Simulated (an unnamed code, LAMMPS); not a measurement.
## Gaps and forces of Al2O3 with crystalline order left by the classical run (115 atoms) up the ladder of functionals

Aim: see how levels and forces of Al2O3 with crystalline order left by the classical run (115 atoms) change from semilocal to hybrid functionals, and at what cost.

Calculated with the unnamed code; Kohn-Sham DFT, PBE, PAW (set soft_2), plane waves.

**What experiment says.** The density of powdered alumina glass made by anodizing aluminium was measured with a helium pycnometer at room temperature (“Structure of alumina glass”, 2022, PMC8752723): density 3.05 g/cm³; number of O about Al 4.73 (by 27Al MAS NMR).

## 1. The starting structure

The cell holds 115 atoms: 46 Al and 69 O. Cell: a = 10.628 Å, b = 10.628 Å, c = 10.628 Å, α = 90.0°, β = 90.0°, γ = 90.0°. 115 atoms (46 Al, 69 O) placed at random at 3 g/cm³, melted at 5000 K for 10 ps at fixed volume with the Morse and Coulomb pair potential with partial charges (Pedone, Malavasi, Menziani, Cormack and Segre, J. Phys. Chem. B 110, 11780 (2006)). Quenched from 5000 K to 300 K at 25 K/ps and fixed volume, held 10 ps at zero pressure.

Before any run, some limits are plain. The quench rate of 25 K/ps far exceeds what a furnace or splat quench reaches, so expect more defects and frozen-in strain than in a real sample. The network of bonds at the start is that of the classical potential that made the cell, and needn't be the one that DFT or experiment would give. Only the Γ point is sampled, in a cell whose shortest periodic width is 11 Å.

## 2. The classical run that made the cell

A classical potential supplies the starting structure, since it reaches far longer times than DFT.

This step: classical MD, Morse and Coulomb pair potential with partial charges (Pedone, Malavasi, Menziani, Cormack and Segre, J. Phys. Chem. B 110, 11780 (2006)) (LAMMPS 22 Jul 2025 - Update 4).

Contents of in.lmp:

```
# melt-quench of Al46O69
units metal
atom_style charge
boundary p p p
region box block 0 10.9096 0 10.9096 0 10.9096
create_box 2 box
mass 1 26.9815   # Al
mass 2 15.9990   # O
create_atoms 1 random 46 227462 NULL overlap 1.5 maxtry 2000
create_atoms 2 random 69 227469 NULL overlap 1.5 maxtry 2000
pair_style hybrid/overlay pedone 5.5 coul/long 8.0
pair_coeff * * coul/long
pair_coeff 1 2 pedone 0.361581 1.900442 2.164818 0.9   # Al-O
pair_coeff 2 2 pedone 0.042395 1.379316 3.618701 22   # O-O
set type 1 charge 1.8
set type 2 charge -1.2
kspace_style pppm 1.0e-4
neigh_modify delay 0 every 1 check yes
thermo_style custom step time temp pe press density
thermo_modify norm yes
timestep 0.002
thermo 100
min_style cg
minimize 1e-4 1e-4 200 2000
reset_timestep 0
velocity all create 5000 227463 mom yes dist gaussian
fix lim all nve/limit 0.05
fix lan all langevin 5000 5000 0.2 227464 zero yes
thermo 500
run 1000 post no
unfix lim
unfix lan
thermo 833
fix md all nvt temp 5000 5000 0.2
run 5000 post no
unfix md
thermo 9400
fix md all nvt temp 5000 300 0.2
run 94000 post no
unfix md
thermo 1666
fix md all npt temp 300 300 0.2 iso 0 0 2
run 5000 post no
unfix md
write_dump all custom glass.dump id type xs ys zs modify sort id
```

The run is started by

```bash
$ lmp -in in.lmp -log none -nocite
```

Numbers of over 12 decimals in the logs are rounded to 6 here.

The program printed:

```text
LAMMPS (22 Jul 2025 - Update 4)
Created orthogonal box = (0 0 0) to (10.9096 10.9096 10.9096)
Created 46 atoms
Created 69 atoms
PPPM initialization ...
  G vector (1/distance) = 0.38235357
  grid = 12 12 12
  estimated relative force accuracy = 5.5539873e-05
   Step          Time           Temp          PotEng         Press         Density
         0   0              0             -1.4303468      867127.78      2.9990261
        68   0.136          0             -13.417808     -71492.834      2.9990261
Minimization stats:
  Stopping criterion = energy tolerance
[... 17 lines left out ...]
[... 1 line left out ...]
   Step          Time           Temp          PotEng         Press         Density
[... 12 lines left out ...]
   Step          Time           Temp          PotEng         Press         Density
[... 1 line left out ...]
    101626   203.252        311.01085     -13.579618      15830.495      3.2699447
    103292   206.584        296.55076     -13.578604      3744.3066      3.2443233
    104958   209.916        299.33873     -13.583642      9923.9074      3.2621808
    105000   210            272.26377     -13.580051     -697.59515      3.2435409
```

## 3. Plane-wave single point

The first run fixes the reference, at a cutoff of 420 eV.

Contents of input.yaml:

```yaml
crystal:
  lattice:
    - [10.62827, 0.0, 0.0]
    - [0.0, 10.62827, 0.0]
    - [0.0, 0.0, 10.62827]
  atoms:
    - { symbol: Al, position: [0.65095, 0.31894, 0.37725] }
    - { symbol: Al, position: [0.19378, 0.2098, 0.80344] }
    - { symbol: Al, position: [0.66693, 0.90955, 0.46098] }
    - { symbol: Al, position: [0.43054, 0.77707, 0.19266] }
    - { symbol: Al, position: [0.33999, 0.73459, 0.68952] }
    - { symbol: Al, position: [0.1603, 0.70522, 0.15136] }
    - { symbol: Al, position: [0.9911, 0.69538, 0.34966] }
    - { symbol: Al, position: [0.34328, 0.49434, 0.15947] }
    - { symbol: Al, position: [0.01273, 0.93358, 0.04945] }
    - { symbol: Al, position: [0.83348, 0.36, 0.60946] }
    - { symbol: Al, position: [0.55988, 0.27033, 0.69148] }
    - { symbol: Al, position: [0.02125, 0.24244, 0.9884] }
    - { symbol: Al, position: [0.93218, 0.4903, 0.84911] }
    - { symbol: Al, position: [0.25777, 0.62125, 0.44956] }
    - { symbol: Al, position: [0.49648, 0.13535, 0.47144] }
    - { symbol: Al, position: [0.1866, 0.10489, 0.44823] }
    - { symbol: Al, position: [0.33062, 0.23329, 0.06721] }
    - { symbol: Al, position: [0.1819, 0.94637, 0.68683] }
    - { symbol: Al, position: [0.36177, 0.46174, 0.82861] }
    - { symbol: Al, position: [0.83537, 0.13963, 0.45206] }
    - { symbol: Al, position: [0.0102, 0.5746, 0.59096] }
    - { symbol: Al, position: [0.68735, 0.65222, 0.94343] }
    - { symbol: Al, position: [0.37588, 0.87964, 0.44617] }
    - { symbol: Al, position: [0.52167, 0.55544, 0.32965] }
    - { symbol: Al, position: [0.82427, 0.20269, 0.83352] }
    - { symbol: Al, position: [0.84229, 0.89196, 0.84244] }
    - { symbol: Al, position: [0.5887, 0.38889, 0.07811] }
    - { symbol: Al, position: [0.0726, 0.71918, 0.84755] }
    - { symbol: Al, position: [0.34326, 0.32038, 0.3634] }
    - { symbol: Al, position: [0.16264, 0.37616, 0.58985] }
    - { symbol: Al, position: [0.65218, 0.44481, 0.79707] }
    - { symbol: Al, position: [0.70146, 0.75333, 0.26906] }
    - { symbol: Al, position: [0.16043, 0.48313, 0.01078] }
    - { symbol: Al, position: [0.58708, 0.14801, 0.95391] }
    - { symbol: Al, position: [0.86311, 0.60933, 0.11535] }
    - { symbol: Al, position: [0.73743, 0.67746, 0.6366] }
    - { symbol: Al, position: [0.08273, 0.40584, 0.29964] }
    - { symbol: Al, position: [0.9256, 0.86841, 0.57939] }
    - { symbol: Al, position: [0.01213, 0.12389, 0.2426] }
    - { symbol: Al, position: [0.25387, 0.9781, 0.20037] }
    - { symbol: Al, position: [0.82692, 0.49809, 0.36557] }
    - { symbol: Al, position: [0.83571, 0.29323, 0.17179] }
    - { symbol: Al, position: [0.76024, 0.00565, 0.18718] }
    - { symbol: Al, position: [0.42156, 0.02404, 0.75468] }
    - { symbol: Al, position: [0.99982, 0.13651, 0.63947] }
    - { symbol: Al, position: [0.59093, 0.91326, 0.97395] }
    - { symbol: O, position: [0.83531, 0.80129, 0.6994] }
    - { symbol: O, position: [0.50142, 0.83719, 0.07046] }
    - { symbol: O, position: [0.01646, 0.28603, 0.21562] }
    - { symbol: O, position: [0.01695, 0.18891, 0.81833] }
    - { symbol: O, position: [0.02968, 0.09227, 0.06677] }
    - { symbol: O, position: [0.26363, 0.05995, 0.79892] }
    - { symbol: O, position: [0.16052, 0.70359, 0.33977] }
    - { symbol: O, position: [0.5194, 0.02869, 0.87743] }
    - { symbol: O, position: [0.17448, 0.54815, 0.55996] }
    - { symbol: O, position: [0.48846, 0.3836, 0.77248] }
    - { symbol: O, position: [0.986, 0.84437, 0.9088] }
    - { symbol: O, position: [0.85091, 0.2471, 0.01761] }
    - { symbol: O, position: [0.53986, 0.71182, 0.30453] }
    - { symbol: O, position: [0.82449, 0.67727, 0.3269] }
    - { symbol: O, position: [0.85213, 0.59706, 0.95204] }
    - { symbol: O, position: [0.84748, 0.12807, 0.26365] }
    - { symbol: O, position: [0.35263, 0.88467, 0.28836] }
    - { symbol: O, position: [0.51536, 0.96367, 0.4772] }
    - { symbol: O, position: [0.99357, 0.51311, 0.38234] }
    - { symbol: O, position: [0.16716, 0.18664, 0.62316] }
    - { symbol: O, position: [0.23073, 0.37009, 0.7532] }
    - { symbol: O, position: [0.14206, 0.64698, 0.97566] }
    - { symbol: O, position: [0.65161, 0.04905, 0.0721] }
    - { symbol: O, position: [0.82872, 0.95936, 0.48013] }
    - { symbol: O, position: [0.8175, 0.04156, 0.86216] }
    - { symbol: O, position: [0.66581, 0.36529, 0.6248] }
    - { symbol: O, position: [0.14974, 0.05683, 0.29131] }
    - { symbol: O, position: [0.66004, 0.2273, 0.82752] }
    - { symbol: O, position: [0.83358, 0.38694, 0.78953] }
    - { symbol: O, position: [0.3432, 0.14431, 0.41299] }
    - { symbol: O, position: [0.02754, 0.4121, 0.95506] }
    - { symbol: O, position: [0.32466, 0.08123, 0.11277] }
    [... 31 atom lines left out ...]
    - { symbol: O, position: [0.23382, 0.96124, 0.52655] }
    - { symbol: O, position: [0.36164, 0.60181, 0.77094] }
    - { symbol: O, position: [0.01308, 0.59722, 0.75202] }
    - { symbol: O, position: [0.84724, 0.18846, 0.63017] }
    - { symbol: O, position: [0.01643, 0.9766, 0.66354] }
    - { symbol: O, position: [0.99286, 0.73596, 0.51838] }
kpoints:
  mp_grid: { grid: [1, 1, 1] }
hamiltonian:
  xc: pbe
scf:
  occupations: { method: fixed }
output:
  forces: true
  stress: true
  populations: true
  dos:
    method: { smearing: { sigma: 0.08 } }
    de: 0.1
    projected: { site_lists: { Al: [Al], O: [O] } }
  eigenvalues: true
  write_density: true
  write_potential: true
  volumetric_format: npy
```

The run is started by

```bash
$ dft run input.yaml --threads 4 --pin off --max-ram 15872MiB --backend cpu --events-out ev --progress --plain --runs-dir out
```

The program printed:

```text
Engine: dft, x86_64-unknown-linux-gnu
Pseudopotentials: kind: paw
Pseudopotential: Al, paw, valence charge 3, recommended cutoff 420 eV (normal), Al.paw
Pseudopotential: O, paw, valence charge 6, recommended cutoff 420 eV (normal), O.paw
[... 5 lines on functional and potentials left out ...]
Crystal: 115 atoms, lattice volume = 1200.571 Å³
Basis set: ecut = 420 eV, 23583 PW (Γ), exchange–correlation on 144×144×144 points (8 copies of the dense FFT grid, shifted against one another)
Bands: 391, of which v1, the nominal top of the filled ones, is band 276 counted from 1 (275 counted from 0)
Symmetry: 1 space group operations
Space group: P1 (ITA 1), of the structure as read, at distance tolerance 1.1e-4 Å
k-points: 1
[... 5 lines on functional and potentials left out ...]
Initial density: superposition of atomic densities (neutral atoms: chi_scale 0, normalization atom), corrected by the library's trained network
Initial wavefunctions: pseudopotential atomic-orbital guess
Functional: x = pbe(κ = 0.804, μ = 0.219515), c = pbe(β = 0.066725)
SCF iter   1: F=—  HF=-64027.584863 eV  |F-HF|=—  |Δ(HF+E_count)|=         —  Δρ=2.50e-3  dr2=1.23e-1  ethr=1.77e-3  ⟨swp⟩=5.0  Hψ=1418  notcnv=0  defer=112
preconditioner: auto → Resta (q_TF=auto, 2.397 Å⁻¹)  ε∞=3.4  [insulator: Δε(μ)=3.685 eV  Ē_g=16.265 eV  n_scr=256 (ndim 8)  ℏωp=25.2 eV  f_vac=0.049  ε∞_Penn≈3.4]
SCF iter   2: F=—  HF=-64027.562860 eV  |F-HF|=—  |Δ(HF+E_count)|=   2.20e-2  Δρ=1.33e-3  dr2=2.88e-2  ethr=2.23e-5  ⟨swp⟩=2.0  Hψ=729  notcnv=0  defer=112
SCF iter   3: F=—  HF=-64027.564184 eV  |F-HF|=—  |Δ(HF+E_count)|=   1.32e-3  Δρ=5.97e-4  dr2=7.09e-3  ethr=5.21e-6  ⟨swp⟩=3.0  Hψ=497  notcnv=0  defer=113
SCF iter   4: F=—  HF=-64027.564003 eV  |F-HF|=—  |Δ(HF+E_count)|=   1.81e-4  Δρ=1.79e-4  dr2=4.35e-4  ethr=1.28e-6  ⟨swp⟩=2.0  Hψ=496  notcnv=0  defer=113
SCF iter   5: F=—  HF=-64027.564201 eV  |F-HF|=—  |Δ(HF+E_count)|=   1.98e-4  Δρ=1.10e-4  dr2=1.16e-4  ethr=7.88e-8  ⟨swp⟩=2.0  Hψ=541  notcnv=0  defer=113
SCF iter   6: F=—  HF=-64027.564211 eV  |F-HF|=—  |Δ(HF+E_count)|=   9.72e-6  Δρ=2.95e-5  dr2=1.14e-5  ethr=2.09e-8  ⟨swp⟩=2.0  Hψ=539  notcnv=0  defer=109
SCF iter   7: F=—  HF=-64027.565879 eV  |F-HF|=—  |Δ(HF+E_count)|=   1.67e-3  Δρ=1.72e-5  dr2=2.59e-6  ethr=2.06e-9  ⟨swp⟩=2.0  Hψ=667  notcnv=0  defer=109
SCF iter   8: F=—  HF=-64027.565882 eV  |F-HF|=—  |Δ(HF+E_count)|=   2.22e-6  Δρ=9.26e-6  dr2=8.22e-7  ethr=4.70e-10  ⟨swp⟩=2.0  Hψ=558  notcnv=0  defer=109
SCF iter   9: F=—  HF=-64027.565882 eV  |F-HF|=—  |Δ(HF+E_count)|=   1.28e-7  Δρ=4.23e-6  dr2=1.50e-7  ethr=1.49e-10  ⟨swp⟩=2.0  Hψ=558  notcnv=0  defer=109
SCF iter  10: F=-64027.565882 eV  HF=-64027.565882 eV  |F-HF|=9.90e-9  |Δ(HF+E_count)|=   7.20e-9  Δρ=1.12e-6  dr2=1.08e-8  ethr=1.81e-11  ⟨swp⟩=27.0  Hψ=3731  notcnv=0
SCF 1 converged in 10 iterations: F = -64027.565882 eV  dr2 = 1.08e-8
  greatest PAW one-centre occupation: 0.867 electrons in one spin orbital (limit 2), on the O atom at site 53 (counted from 0), in its partial waves of l = 0
SCF converged after 10 iterations
Free energy (F): -64027.565882 eV
Harris-Foulkes:  -64027.565882 eV  (|F-HF|=9.90e-9)
Internal energy: -64027.565882 eV  (E = F + TS)
E sigma→0 (E₀):  -64027.565882 eV
Fermi energy:    5.995986 eV
--- Per-component energies (eV) ---
  E_band       = -670.288251
  E_kinetic    = 13598.044024
  E_local      = -30228.261408  (includes V_loc(G=0)·N_el)
  E_nonlocal   = 3782.001079
  E_hartree    = 11436.353945
  E_xc         = -7035.314837
  E_vxc        = -7981.089330  (∫ρ·V_xc dr)
  E_paw        = -32480.287774  (= ΣΔE_a)
  E_vpaw       = -2713.862837  (= ΣTr[D̂ρ^β])
  E_aug_tail   = 0.175259  (compensation charges beyond the density's cutoff)
  E_ewald      = -23100.276169
  E_smearing   = -0.000000  (= −TS)
  E_closure    = -0.000000  (closes the sum)
  Σ components = -64027.565882   (vs F -64027.565882, Δ=0.00e0)
--- Forces (eV/Å), atoms counted from 1 ---
  atom   1  Al     0.19963583     0.04517958    -0.05802870
  atom   2  Al    -0.78294290     0.76119902    -0.93110823
  atom   3  Al     0.88838291     0.23663367     0.90733859
  atom   4  Al     0.52581647    -0.83193854     0.38798357
  atom   5  Al     0.15105492     0.64983233     1.12272355
  atom   6  Al    -0.52096543    -1.00726912     0.15356662
  atom   7  Al     0.97563491    -1.24150422    -0.47300188
  atom   8  Al     0.13432477    -0.18532820     0.54700960
  atom   9  Al     0.10004452    -1.07423936     0.19612128
  atom  10  Al     0.73992856     1.28678779    -0.91549121
  atom  11  Al     0.50402926    -1.66744586     0.09402839
  atom  12  Al     1.02018647    -0.99216414    -0.08750606
  atom  13  Al     0.90926192     2.00792183     1.67889201
  atom  14  Al    -0.10420322     1.50114616    -2.40411582
[...]
atom 114  O      0.81539763    -1.01506407     0.69978636
  atom 115  O      0.59590249    -0.61784005    -0.94403271
  max |Σ_I F_I| component: 1.22e-4 eV/Å
--- Stress (GPa, compression-positive) ---
       17.027563       1.114075       0.113061
        1.114072      14.635407       0.084606
        0.113059       0.084599       9.400929
  P = ⅓ Tr σ = 13.6880 GPa (136.880 kbar)
--- Band table (eV) ---
  k-point 0: bands = ["-13.8659", "-13.5970", "-13.4435", "-13.3867", [... 375 levels ...], "17.1459", "17.1754", "17.1877", "17.2716", "17.3423", "17.3562", "17.3773", "17.4315", "17.4530", "17.4944", "17.5316", "17.5716"]
--- Löwdin populations: 115 sites ---
  site symbol       q [e]
     0     Al      1.6692
     1     Al      1.6668
     2     Al      1.6185
[...]
114      O      6.8302
  spilling = 0.008501 (of n_electrons = 552.000000)
```

The job ended after 20 s (4 threads of Intel Xeon Platinum 8259CL at 2.50GHz (Skylake/Cascade Lake), shared host; peak memory 1.6 GiB; 64 s of CPU time).

In the SCF lines HF is the Harris–Foulkes energy and dr2 the Hartree energy of the density residual, in eV; the loop may stop once dr2 is under the threshold and the program's other checks hold. Hψ counts applications of the Hamiltonian.

Read from the output:

```yaml
free_energy: -64027.5659 eV
free_energy_per_atom: -556.7614 eV/atom
scf_cycles: 10
pressure: 13.69 GPa
r_m_s_force_component: 0.9614 eV/Å
longest_force: 3.296 eV/Å
fermi_energy: 5.996 eV
spacing_of_highest_filled_and_lowest_empty_level: 3.607 eV
spilling_of_the_projection: 0.008501
```

The r.m.s. force component of 0.96 eV/Å and the pressure of 14 GPa set the scale for the differences below.

[end of part 1 of 4]

[Logs are printed without paths, hosts, clocks, repeated set-up lines and the standing remarks that a program may print on its own settings, such as how far it seeks lower states.]

[Hosts, paths, dates, database ids (printed as entryN), source tags and the programs' standing remarks are cut or masked in the printed files.]
